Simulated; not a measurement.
# The antisite Zn_Se in ZnSe (F-43m) at charge 0

Aim: the structure, spin and electronic states of Zn_Se in ZnSe (F-43m) with charge 0. The model is a cell of 54 host atoms with 1 Se taken out and 1 Zn put in.

Calculated with an electronic-structure code; plane-wave PAW DFT, r2SCAN; relaxation and single points of a defect supercell.

## 1. Set-up

The cell holds 54 atoms: 28 Zn and 26 Se. Its edges and angles: a = 12.017 Å, b = 12.017 Å, c = 12.017 Å, α = 60.0°, β = 60.0°, γ = 60.0°. It derives from ZnSe (space group F-43m). Nearest the centre at fractional (0.417, 0.417, 0.417): Zn28 at 0.00 Å, Zn45 at 2.45 Å, Zn33 at 2.45 Å, Zn29 at 2.45 Å, Zn27 at 2.45 Å, Se46 at 4.01 Å, Se34 at 4.01 Å, Se30 at 4.01 Å.

Coordinates:

```xyz
54
Lattice="0.0000 8.4973 8.4973 8.4973 0.0000 8.4973 8.4973 8.4973 0.0000" Properties=species:S:1:pos:R:3 pbc="T T T"
Zn    0.0000    0.0000    0.0000
Se    1.4162    1.4162    1.4162
Zn    2.8324    2.8324    0.0000
Se    4.2487    4.2487    1.4162
Zn    5.6649    5.6649    0.0000
Se    7.0811    7.0811    1.4162
Zn    2.8324    0.0000    2.8324
Se    4.2487    1.4162    4.2487
Zn    5.6649    2.8324    2.8324
Se    7.0811    4.2487    4.2487
Zn    8.4973    5.6649    2.8324
Se    9.9135    7.0811    4.2487
Zn    5.6649    0.0000    5.6649
Se    7.0811    1.4162    7.0811
Zn    8.4973    2.8324    5.6649
Se    9.9135    4.2487    7.0811
Zn   11.3298    5.6649    5.6649
Se   12.7460    7.0811    7.0811
Zn    0.0000    2.8324    2.8324
Se    1.4162    4.2487    4.2487
Zn    2.8324    5.6649    2.8324
Se    4.2487    7.0811    4.2487
Zn    5.6649    8.4973    2.8324
Se    7.0811    9.9135    4.2487
Zn    2.8324    2.8324    5.6649
Se    4.2487    4.2487    7.0811
Zn    5.6649    5.6649    5.6649
Zn    7.0811    7.0811    7.0811
Zn    8.4973    8.4973    5.6649
Se    9.9135    9.9135    7.0811
Zn    5.6649    2.8324    8.4973
Se    7.0811    4.2487    9.9135
Zn    8.4973    5.6649    8.4973
Se    9.9135    7.0811    9.9135
Zn   11.3298    8.4973    8.4973
Se   12.7460    9.9135    9.9135
Zn    0.0000    5.6649    5.6649
Se    1.4162    7.0811    7.0811
Zn    2.8324    8.4973    5.6649
Se    4.2487    9.9135    7.0811
Zn    5.6649   11.3298    5.6649
Se    7.0811   12.7460    7.0811
Zn    2.8324    5.6649    8.4973
Se    4.2487    7.0811    9.9135
Zn    5.6649    8.4973    8.4973
Se    7.0811    9.9135    9.9135
Zn    8.4973   11.3298    8.4973
Se    9.9135   12.7460    9.9135
Zn    5.6649    5.6649   11.3298
Se    7.0811    7.0811   12.7460
Zn    8.4973    8.4973   11.3298
Se    9.9135    9.9135   12.7460
Zn   11.3298   11.3298   11.3298
Se   12.7460   12.7460   12.7460
```

Screening for the image-charge correction: ε∞ = 7.48, ε0 = 10.54, computed on the host (DFPT, PBEsol, on the r2SCAN cell), and a cell off the functional's own equilibrium shifts the ionic part.

The cell's shortest repeat is 12.0 Å.

## 2. Relaxing the atoms, r2SCAN

Each atom starts 0.05 Å or so off its site in a random direction: a symmetric start keeps its symmetry, and would miss off-centre moves and Jahn–Teller distortions. Forces are taken at one point at (¼, ¼, ¼).

q0.relax/input.yaml reads:

```yaml
crystal:
  lattice:
    - [0.0, 2.8324425, 2.8324425]
    - [2.8324425, 0.0, 2.8324425]
    - [2.8324425, 2.8324425, 0.0]
  atoms:
    - { symbol: Zn, position: [0.0, 0.0, 0.0] }
    - { symbol: Se, position: [0.25, 0.25, 0.25] }
  supercell: [3, 3, 3]
  defects: [{ substitution: { at: 27, symbol: Zn } }]
basis:
  ecutwfc: 500
  xc_grid: 2
hamiltonian:
  xc: r2scan
  pseudopotentials: { kind: paw, paw: { folder: soft_1 } }
kpoints:
  mp_grid: { grid: [1, 1, 1], shift: [0.25, 0.25, 0.25] }
scf:
  occupations: { method: fixed }
  max_iter: 80
output:
  forces: true
  charged_corrections: { epsilon: 7.48, static_epsilon: 10.54 }
relax:
  f_tol: 0.02
  max_steps: 80
  random_displacement: { amplitude: 0.05, seed: 5300 }
checkpoint:
  write: "../q0.relax.run"
  compress: false
  write_wavefunctions: true
  write_every: 100000
```

Command:

```
> dft run input.yaml --threads 5 --pin off --max-ram 37683MiB --backend cuda --events-out ev --progress --plain --runs-dir out
```

Numbers of over 12 decimals in the logs are rounded to 6 here.

Output:

```text
[... repeated set-up lines and file paths are left out, and long positions are rounded to six places ...]
Engine: dft, x86_64-unknown-linux-gnu
Pseudopotentials: kind: paw
Pseudopotential: Zn, paw, valence charge 12, recommended cutoff 500 eV (meta_gga), soft_1/Zn.paw
Pseudopotential: Se, paw, valence charge 16, recommended cutoff 500 eV (meta_gga), soft_1/Se.paw
Functional definition: r2SCAN
  parameter k0 = 0.174
  parameter k1 = 0.065
  parameter a1 = 4.9479
  exchange = r2scan_x(k0 = k0, k1 = k1, a1 = a1)
  correlation = r2scan_c
device memory: the entry about to start is reckoned to put 6.5 GiB on a device that reports 78.6 GiB free
GPU FFT provider: cuFFT
GPU libraries: cuBLAS 13.8.2, cuFFT 12.4.0, cuSOLVER 12.3.4
Crystal: 54 atoms, lattice volume = 1227.092 Å³
Basis set: ecut = 500 eV, 30923 PW (Γ), exchange–correlation on 180×180×180 points (8 copies of the dense FFT grid, shifted against one another)
Bands: 452, of which v1, the nominal top of the filled ones, is band 376 counted from 1 (375 counted from 0)
Symmetry: 1 space group operations
k-points: 1
Non-local potential: Zn, projectors of the file, l = 0: 2, l = 1: 2, l = 2: 3, l = 3: 1
Non-local potential: Se, projectors of the file, l = 0: 2, l = 1: 2, l = 2: 3, l = 3: 1
PAW form: soft (Blöchl's): semilocal exchange-correlation on the pseudo side does not see the compensation charge
PAW frozen core: Zn, regenerated for the run's functional (the file was generated under x = pbe(κ = 0.804, μ = 0.219515), c = pbe(β = 0.066725))
PAW frozen core: Se, regenerated for the run's functional (the file was generated under x = pbe(κ = 0.804, μ = 0.219515), c = pbe(β = 0.066725))
PAW one-centre angular grid: Zn, 590 points (default); XC on 160 Gauss nodes
PAW one-centre angular grid: Se, 590 points (default); XC on 160 Gauss nodes
Initial density: superposition of atomic densities (chi_scale 0.1, normalization cell, long waves kept (reshape's long-wave potential 0.38 eV rms))
Initial wavefunctions: pseudopotential atomic-orbital guess
GPU buffer pool allocated for 729000 grid points (all kernels)
GPU transforms: local potential and band sums: pruned to the plane-wave sphere, on 90×90×90
Functional: x = r2scan, c = r2scan; τ floored in thin density (d = 2e-4 eV/Å³)
SCF iter   1: F=—  HF=-235599.378430 eV  |F-HF|=—  |Δ(HF+E_count)|=         —  Δρ=7.23e-2  dr2=5.26e1  dr2_τ=1.72e-1  ethr=3.10e-3  ⟨swp⟩=5.0  Hψ=1510  notcnv=0  defer=74
preconditioner: auto → Resta (q_TF=auto, 2.514 Å⁻¹)  ε∞=4.4  [insulator: Δε(μ)=0.332 eV  Ē_g=12.755 eV  n_scr=330 (ndim 8)  ℏωp=23.5 eV  f_vac=0.056  ε∞_Penn≈4.4]
SCF iter   2: F=—  HF=-235588.679917 eV  |F-HF|=—  |Δ(HF+E_count)|=    1.07e1  Δρ=1.98e-2  dr2=4.17e0  dr2_τ=7.86e-2  ethr=3.10e-3  ⟨swp⟩=3.0  Hψ=728  notcnv=0  defer=73
SCF iter   3: F=—  HF=-235587.816447 eV  |F-HF|=—  |Δ(HF+E_count)|=   8.63e-1  Δρ=1.54e-2  dr2=3.45e0  dr2_τ=2.49e-2  ethr=5.54e-4  ⟨swp⟩=3.0  Hψ=726  notcnv=0  defer=74
SCF iter   4: F=—  HF=-235587.842573 eV  |F-HF|=—  |Δ(HF+E_count)|=   2.61e-2  Δρ=7.09e-3  dr2=1.26e0  dr2_τ=1.89e-2  ethr=4.59e-4  ⟨swp⟩=3.0  Hψ=604  notcnv=0  defer=74
SCF iter   5: F=—  HF=-235587.790975 eV  |F-HF|=—  |Δ(HF+E_count)|=   5.16e-2  Δρ=4.93e-3  dr2=5.26e-1  dr2_τ=2.24e-3  ethr=1.68e-4  ⟨swp⟩=2.0  Hψ=589  notcnv=0  defer=74
SCF iter   6: F=—  HF=-235587.840239 eV  |F-HF|=—  |Δ(HF+E_count)|=   4.93e-2  Δρ=7.42e-3  dr2=2.11e0  dr2_τ=1.17e-2  ethr=7.00e-5  ⟨swp⟩=3.0  Hψ=604  notcnv=0  defer=74  recentre
SCF iter   7: F=—  HF=-235587.800294 eV  |F-HF|=—  |Δ(HF+E_count)|=   3.99e-2  Δρ=2.50e-3  dr2=2.42e-1  dr2_τ=6.38e-4  ethr=7.00e-5  ⟨swp⟩=3.0  Hψ=604  notcnv=0  defer=74
SCF iter   8: F=—  HF=-235587.778905 eV  |F-HF|=—  |Δ(HF+E_count)|=   2.14e-2  Δρ=1.70e-3  dr2=1.16e-1  dr2_τ=3.19e-4  ethr=3.21e-5  ⟨swp⟩=2.0  Hψ=504  notcnv=0  defer=74
SCF iter   9: F=—  HF=-235587.783984 eV  |F-HF|=—  |Δ(HF+E_count)|=   5.08e-3  Δρ=5.63e-3  dr2=1.30e0  dr2_τ=5.60e-3  ethr=1.54e-5  ⟨swp⟩=3.0  Hψ=604  notcnv=0  defer=74  recentre
SCF iter  10: F=—  HF=-235587.779054 eV  |F-HF|=—  |Δ(HF+E_count)|=   4.93e-3  Δρ=1.44e-3  dr2=8.56e-2  dr2_τ=3.12e-4  ethr=1.54e-5  ⟨swp⟩=3.0  Hψ=468  notcnv=0  defer=74
SCF iter  11: F=—  HF=-235587.773830 eV  |F-HF|=—  |Δ(HF+E_count)|=   5.22e-3  Δρ=1.17e-3  dr2=5.70e-2  dr2_τ=2.32e-4  ethr=1.14e-5  ⟨swp⟩=2.0  Hψ=504  notcnv=0  defer=73
SCF iter  12: F=—  HF=-235587.774038 eV  |F-HF|=—  |Δ(HF+E_count)|=   2.09e-4  Δρ=7.32e-4  dr2=1.85e-2  dr2_τ=7.83e-5  ethr=7.58e-6  ⟨swp⟩=2.0  Hψ=381  notcnv=0  defer=72
SCF iter  13: F=—  HF=-235587.774953 eV  |F-HF|=—  |Δ(HF+E_count)|=   9.14e-4  Δρ=4.17e-4  dr2=6.93e-3  dr2_τ=2.84e-5  ethr=2.47e-6  ⟨swp⟩=2.0  Hψ=381  notcnv=0  defer=72
SCF iter  14: F=—  HF=-235587.775402 eV  |F-HF|=—  |Δ(HF+E_count)|=   4.49e-4  Δρ=2.68e-3  dr2=3.01e-1  dr2_τ=1.23e-3  ethr=9.22e-7  ⟨swp⟩=2.0  Hψ=602  notcnv=0  defer=72  recentre
SCF iter  15: F=—  HF=-235587.774954 eV  |F-HF|=—  |Δ(HF+E_count)|=   4.48e-4  Δρ=1.05e-3  dr2=4.68e-2  dr2_τ=2.00e-4  ethr=9.22e-7  ⟨swp⟩=2.0  Hψ=602  notcnv=0  defer=72
SCF iter  16: F=—  HF=-235587.774240 eV  |F-HF|=—  |Δ(HF+E_count)|=   7.14e-4  Δρ=6.63e-4  dr2=1.85e-2  dr2_τ=7.33e-5  ethr=9.22e-7  ⟨swp⟩=2.0  Hψ=381  notcnv=0  defer=72
SCF iter  17: F=—  HF=-235587.773906 eV  |F-HF|=—  |Δ(HF+E_count)|=   3.34e-4  Δρ=1.65e-4  dr2=1.11e-3  dr2_τ=4.92e-6  ethr=9.22e-7  ⟨swp⟩=2.0  Hψ=381  notcnv=0  defer=72
SCF iter  18: F=—  HF=-235587.773898 eV  |F-HF|=—  |Δ(HF+E_count)|=   7.86e-6  Δρ=1.48e-4  dr2=9.04e-4  dr2_τ=3.49e-6  ethr=1.48e-7  ⟨swp⟩=1.0  Hψ=380  notcnv=0  defer=72
SCF iter  19: F=—  HF=-235587.773884 eV  |F-HF|=—  |Δ(HF+E_count)|=   1.44e-5  Δρ=2.21e-5  dr2=1.85e-5  dr2_τ=9.58e-8  ethr=1.20e-7  ⟨swp⟩=2.0  Hψ=381  notcnv=0  defer=72
SCF iter  20: F=—  HF=-235587.773885 eV  |F-HF|=—  |Δ(HF+E_count)|=   1.27e-6  Δρ=4.35e-5  dr2=7.89e-5  dr2_τ=3.30e-7  ethr=1.33e-9  ⟨swp⟩=5.0  Hψ=1414  notcnv=0
SCF iter  21: F=—  HF=-235587.773885 eV  |F-HF|=—  |Δ(HF+E_count)|=   1.49e-7  Δρ=4.28e-5  dr2=7.29e-5  dr2_τ=3.05e-7  ethr=2.47e-9  ⟨swp⟩=2.0  Hψ=461  notcnv=0  defer=73
SCF iter  22: F=—  HF=-235587.773884 eV  |F-HF|=—  |Δ(HF+E_count)|=   4.43e-7  Δρ=3.19e-5  dr2=4.17e-5  dr2_τ=1.68e-7  ethr=2.47e-9  ⟨swp⟩=2.0  Hψ=381  notcnv=0  defer=73
SCF iter  23: F=-235587.773880 eV  HF=-235587.773884 eV  |F-HF|=3.81e-6  |Δ(HF+E_count)|=   4.10e-7  Δρ=1.21e-5  dr2=5.79e-6  dr2_τ=5.86e-9  ethr=1.33e-9  ⟨swp⟩=2.0  Hψ=916  notcnv=0
SCF 1 converged in 23 iterations: F = -235587.773880 eV  dr2 = 5.79e-6
  greatest PAW one-centre occupation: 1.000 electrons in one spin orbital (limit 2), on the Se atom at site 21 (counted from 0), in its partial waves of l = 2
relax step   1: F+E_penalty+E_count = -235587.77388017 eV  Δ(F+E_penalty+E_count) = +0.000e0 eV  max|allowed force component| = 8.664e-1 eV/Å  Δτ_max = 0.0000 Å  (23 SCF iters, dr2 threshold 1.00e-5 eV, accepted)
[... the SCF cycles and remarks between the steps are left out from here to the last step ...]
relax step   2: F+E_penalty+E_count = -235588.53640391 eV  Δ(F+E_penalty+E_count) = -7.625e-1 eV  max|allowed force component| = 7.482e-1 eV/Å  Δτ_max = 0.1303 Å  (7 SCF iters, dr2 threshold 4.69e-5 eV, accepted)
relax step   3: F+E_penalty+E_count = -235588.77126927 eV  Δ(F+E_penalty+E_count) = -2.349e-1 eV  max|allowed force component| = 4.673e-1 eV/Å  Δτ_max = 0.1579 Å  (7 SCF iters, dr2 threshold 3.50e-5 eV, accepted)
relax step   4: F+E_penalty+E_count = -235588.83784072 eV  Δ(F+E_penalty+E_count) = -6.657e-2 eV  max|allowed force component| = 1.785e-1 eV/Å  Δτ_max = 0.0427 Å  (5 SCF iters, dr2 threshold 8.52e-5 eV, accepted)
relax step   5: F+E_penalty+E_count = -235588.90190358 eV  Δ(F+E_penalty+E_count) = -6.406e-2 eV  max|allowed force component| = 1.913e-1 eV/Å  Δτ_max = 0.2000 Å  (8 SCF iters, dr2 threshold 4.65e-6 eV, accepted)
relax step   6: F+E_penalty+E_count = -235588.92978801 eV  Δ(F+E_penalty+E_count) = -2.788e-2 eV  max|allowed force component| = 1.418e-1 eV/Å  Δτ_max = 0.0666 Å  (7 SCF iters, dr2 threshold 5.34e-6 eV, accepted)
relax step   7: F+E_penalty+E_count = -235588.97218194 eV  Δ(F+E_penalty+E_count) = -4.239e-2 eV  max|allowed force component| = 9.789e-2 eV/Å  Δτ_max = 0.1941 Å  (8 SCF iters, dr2 threshold 1.10e-5 eV, accepted)
relax step   8: F+E_penalty+E_count = -235588.98881148 eV  Δ(F+E_penalty+E_count) = -1.663e-2 eV  max|allowed force component| = 1.198e-1 eV/Å  Δτ_max = 0.0594 Å  (7 SCF iters, dr2 threshold 4.57e-6 eV, accepted)
relax step   9: F+E_penalty+E_count = -235589.00080910 eV  Δ(F+E_penalty+E_count) = -1.200e-2 eV  max|allowed force component| = 5.894e-2 eV/Å  Δτ_max = 0.0728 Å  (6 SCF iters, dr2 threshold 6.84e-6 eV, accepted)
relax step  10: F+E_penalty+E_count = -235588.98242804 eV  Δ(F+E_penalty+E_count) = +1.838e-2 eV  max|allowed force component| = 1.333e-1 eV/Å  Δτ_max = 0.2000 Å  (9 SCF iters, dr2 threshold 8.41e-7 eV, rejected (line search))
relax step  11: F+E_penalty+E_count = -235589.00322869 eV  Δ(F+E_penalty+E_count) = -2.420e-3 eV  max|allowed force component| = 2.934e-2 eV/Å  Δτ_max = 0.0876 Å  (10 SCF iters, accepted)
SCF iter   1: F=—  HF=-235588.979503 eV  |F-HF|=—  |Δ(HF+E_count)|=         —  Δρ=1.13e-3  dr2=1.32e-2  dr2_τ=2.42e-2  ethr=2.48e-5  ⟨swp⟩=8.0  Hψ=1052  notcnv=0  defer=74
SCF iter   2: F=—  HF=-235589.002221 eV  |F-HF|=—  |Δ(HF+E_count)|=   2.27e-2  Δρ=5.41e-4  dr2=1.41e-3  dr2_τ=4.84e-5  ethr=1.76e-6  ⟨swp⟩=3.0  Hψ=752  notcnv=0  defer=74
SCF iter   3: F=—  HF=-235589.003901 eV  |F-HF|=—  |Δ(HF+E_count)|=   1.68e-3  Δρ=1.95e-4  dr2=1.97e-4  dr2_τ=4.19e-6  ethr=1.87e-7  ⟨swp⟩=2.0  Hψ=758  notcnv=0  defer=74
SCF iter   4: F=—  HF=-235589.002567 eV  |F-HF|=—  |Δ(HF+E_count)|=   1.33e-3  Δρ=8.49e-5  dr2=4.98e-5  dr2_τ=5.08e-7  ethr=2.62e-8  ⟨swp⟩=2.0  Hψ=759  notcnv=0  defer=72
SCF iter   5: F=—  HF=-235589.004450 eV  |F-HF|=—  |Δ(HF+E_count)|=   1.88e-3  Δρ=2.84e-5  dr2=1.01e-5  dr2_τ=1.14e-7  ethr=6.63e-9  ⟨swp⟩=2.0  Hψ=601  notcnv=0  defer=71
SCF iter   6: F=—  HF=-235589.004450 eV  |F-HF|=—  |Δ(HF+E_count)|=   2.77e-7  Δρ=7.86e-6  dr2=1.33e-6  dr2_τ=9.91e-9  ethr=1.34e-9  ⟨swp⟩=2.0  Hψ=626  notcnv=0  defer=71
SCF iter   7: F=—  HF=-235589.004450 eV  |F-HF|=—  |Δ(HF+E_count)|=   3.14e-7  Δρ=3.75e-6  dr2=2.29e-7  dr2_τ=2.19e-9  ethr=1.76e-10  ⟨swp⟩=2.0  Hψ=747  notcnv=0  defer=71
SCF iter   8: F=-235589.004450 eV  HF=-235589.004450 eV  |F-HF|=4.33e-8  |Δ(HF+E_count)|=  2.91e-10  Δρ=2.00e-6  dr2=3.47e-8  dr2_τ=3.98e-10  ethr=1.33e-11  ⟨swp⟩=5.0  Hψ=1584  notcnv=0
SCF 12 converged in 8 iterations: F = -235589.004450 eV  dr2 = 3.47e-8
relax step  12: F+E_penalty+E_count = -235589.00445007 eV  Δ(F+E_penalty+E_count) = -1.221e-3 eV  max|allowed force component| = 1.153e-2 eV/Å  Δτ_max = 0.0262 Å  (8 SCF iters, accepted)
NSCF: frozen V_eff on 1 k-points
the band table was solved once a step of the walk had ended and its energy, with any forces and stress, was formed, with the checks that follow a solve (1995 applications of the Hamiltonian). They found nothing against the state; [...]
iter 1 solved again at ethr=4.92e-12 eV; its pass at ethr=3.10e-3 eV (dr2=3.70e-8 eV) is discarded
SCF iter   1: F=—  HF=-235589.004450 eV  |F-HF|=—  |Δ(HF+E_count)|=         —  Δρ=2.00e-6  dr2=3.47e-8  dr2_τ=3.98e-10  ethr=4.92e-12  ⟨swp⟩=2.0  Hψ=1500  notcnv=0
SCF iter   2: F=-235589.004450 eV  HF=-235589.004450 eV  |F-HF|=4.92e-9  |Δ(HF+E_count)|=   1.05e-8  Δρ=8.25e-7  dr2=8.37e-9  dr2_τ=1.60e-10  ethr=4.62e-12  ⟨swp⟩=4.0  Hψ=1428  notcnv=0
SCF 13 converged in 2 iterations: F = -235589.004450 eV  dr2 = 8.37e-9
NSCF: frozen V_eff on 1 k-points
the band table was solved once a step of the walk had ended and its energy, with any forces and stress, was formed, with the checks that follow a solve (1620 applications of the Hamiltonian). They found nothing against the state; [...]
SCF converged after 2 iterations
Free energy (F): -235589.004450 eV
Harris-Foulkes:  -235589.004450 eV  (|F-HF|=4.92e-9)
Internal energy: -235589.004450 eV  (E = F + TS)
E sigma→0 (E₀):  -235589.004450 eV
Fermi energy:    7.030380 eV
--- Per-component energies (eV) ---
  E_band       = -10565.375011
  E_kinetic    = 6983.306070
  E_local      = -130377.508092  (includes V_loc(G=0)·N_el)
  E_nonlocal   = 13931.900262
  E_hartree    = 60037.438640
  E_xc         = -4054.007356
  E_vxc        = -3956.821202  (∫ρ·V_xc dr)
  E_paw        = -109341.893721  (= ΣΔE_a)
  E_vpaw       = -17418.907164  (= ΣTr[D̂ρ^β])
  E_aug_tail   = 0.001913  (compensation charges beyond the density's cutoff)
  E_vtau       = 197.769374  (kinetic-family band-sum trace: ∫τ·v_τ [+ j·A + Jᵃ·Aᵃ] dr)
  E_ewald      = -72717.245133
  E_core_change = -50.997032  (= ΣΔE_core)
  E_smearing   = -0.000000  (= −TS)
  E_closure    = 0.000000  (closes the sum)
  Σ components = -235589.004450   (vs F -235589.004450, Δ=0.00e0)
--- Forces (eV/Å), atoms counted from 1 ---
  atom   1  Zn     0.00070680     0.00298618     0.00321904
  atom   2  Se    -0.00047112     0.00423204    -0.00256717
  [... 23 atoms left out ...]
  atom  26  Se     0.00547656    -0.00099064     0.00516601
  atom  27  Zn     0.00218537     0.00430635     0.00286877
  atom  28  Zn    -0.00590245    -0.00385319    -0.00241891
  atom  29  Zn     0.00476855     0.00955594    -0.00637143
  atom  30  Se     0.00114693     0.00199970    -0.00374832
  [... 1 atom left out ...]
  atom  32  Se    -0.00287139    -0.00529698    -0.00455713
  atom  33  Zn     0.00356949    -0.00656619     0.00961318
  atom  34  Se    -0.00402592    -0.00523097     0.00222265
  [... 10 atoms left out ...]
  atom  45  Zn     0.00563002     0.00074905     0.00004478
  atom  46  Se     0.00720628     0.00540254     0.00882422
  [... 8 atoms left out ...]
  max |Σ_I F_I| component: 2.58e-4 eV/Å
--- Band table (eV) ---
  k-point 0: bands = ["-41.5342", "-41.5327", "-41.5298", "-41.5283", [... 444 left out ...] "14.2456", "14.2676", "14.3340", "14.3716"]
--- Relaxed structure (12 steps of the walk, 11 accepted, 0 SCFs on fresh bases) ---
  F+E_penalty+E_count = -235589.00445007 eV   max|allowed force component| = 1.153e-2 eV/Å
  atoms:
    - { symbol: Zn, position: [0.001576, -0.002167, -0.001821] }
    - { symbol: Se, position: [0.084690, 0.080931, 0.081081] }
    [... 23 atoms left out ...]
    - { symbol: Se, position: [0.422046, 0.415573, 0.067641] }
    - { symbol: Zn, position: [0.368399, 0.310859, 0.311185] }
    - { symbol: Zn, position: [0.417325, 0.405063, 0.405074] }
    - { symbol: Zn, position: [0.314888, 0.409712, 0.638671] }
    - { symbol: Se, position: [0.417626, 0.426857, 0.753549] }
    [... 1 atom left out ...]
    - { symbol: Se, position: [0.407083, 0.739085, 0.112670] }
    - { symbol: Zn, position: [0.315045, 0.639084, 0.408954] }
    - { symbol: Se, position: [0.417587, 0.753393, 0.427201] }
    [... 10 atoms left out ...]
    - { symbol: Zn, position: [0.686396, 0.314181, 0.314568] }
    - { symbol: Se, position: [0.743127, 0.410939, 0.411221] }
    [... 8 atoms left out ...]
```

The job ended after 17 s (1 × NVIDIA H100 80GB HBM3 with 5 threads of AMD EPYC 7R13 (Zen 3), shared host; peak memory 2.3 GiB).

Relaxation path:

| step | energy less that of the first step (eV) | largest force component (eV/Å) |
| --- | --- | --- |
| 1 | 0.0000 | 0.8664 |
| 2 | -0.7625 | 0.7482 |
| 3 | -0.9974 | 0.4673 |
| 4 | -1.0640 | 0.1785 |
| 5 | -1.1280 | 0.1913 |
| 6 | -1.1559 | 0.1418 |
| 7 | -1.1983 | 0.0979 |
| 8 | -1.2149 | 0.1198 |
| 9 | -1.2269 | 0.0589 |
| 10 | -1.2085 | 0.1333 |
| 11 | -1.2293 | 0.0293 |
| 12 | -1.2306 | 0.0115 |

Relaxation step 10 was tried and not accepted.

The atoms that moved most (Å, from the sites as typed, ahead of the random displacement, the mean shift of all atoms taken out):

| atom | dx | dy | dz | length |
| --- | --- | --- | --- | --- |
| Zn29 | 0.414 | -0.392 | 0.498 | 0.757 |
| Zn33 | 0.412 | 0.490 | -0.384 | 0.747 |
| Zn27 | -0.376 | 0.113 | 0.112 | 0.408 |
| Zn45 | -0.319 | 0.011 | 0.010 | 0.319 |
| Se24 | 0.162 | -0.170 | 0.169 | 0.289 |
| Se32 | 0.160 | 0.171 | -0.169 | 0.289 |
| Zn28 | -0.194 | -0.090 | -0.088 | 0.231 |
| Zn35 | 0.181 | 0.094 | 0.093 | 0.225 |

The largest force component ends at 0.0115 eV/Å, within the tolerance of 0.02 eV/Å. The energy fell by 1.23 eV, counted from the randomly displaced start.

Neighbours of Zn28 at the end:

```csv
atom,distance (Å)
Zn27,2.347
Zn29,2.456
Zn33,2.457
Zn45,2.640
Se10,3.759
Se32,3.783
Se24,3.787
Se26,3.966
Se22,3.967
Se46,3.989
Se44,4.009
Se40,4.011
```

(Continued in part 2 of 2.)

[Logs are printed without paths, hosts, clocks, repeated set-up lines and the standing remarks that a program may print on its own settings, such as how far it seeks lower states.]

[Hosts, paths, dates, database ids (printed as entryN), source tags and the programs' standing remarks are cut or masked in the printed files.]

[A defect's name tells the site on which it was built; relaxed atoms can leave that site.]

[For some hosts the program warned that the k-mesh of the response run may be too coarse for force constants and the static dielectric constant; such warnings are not shown here.]
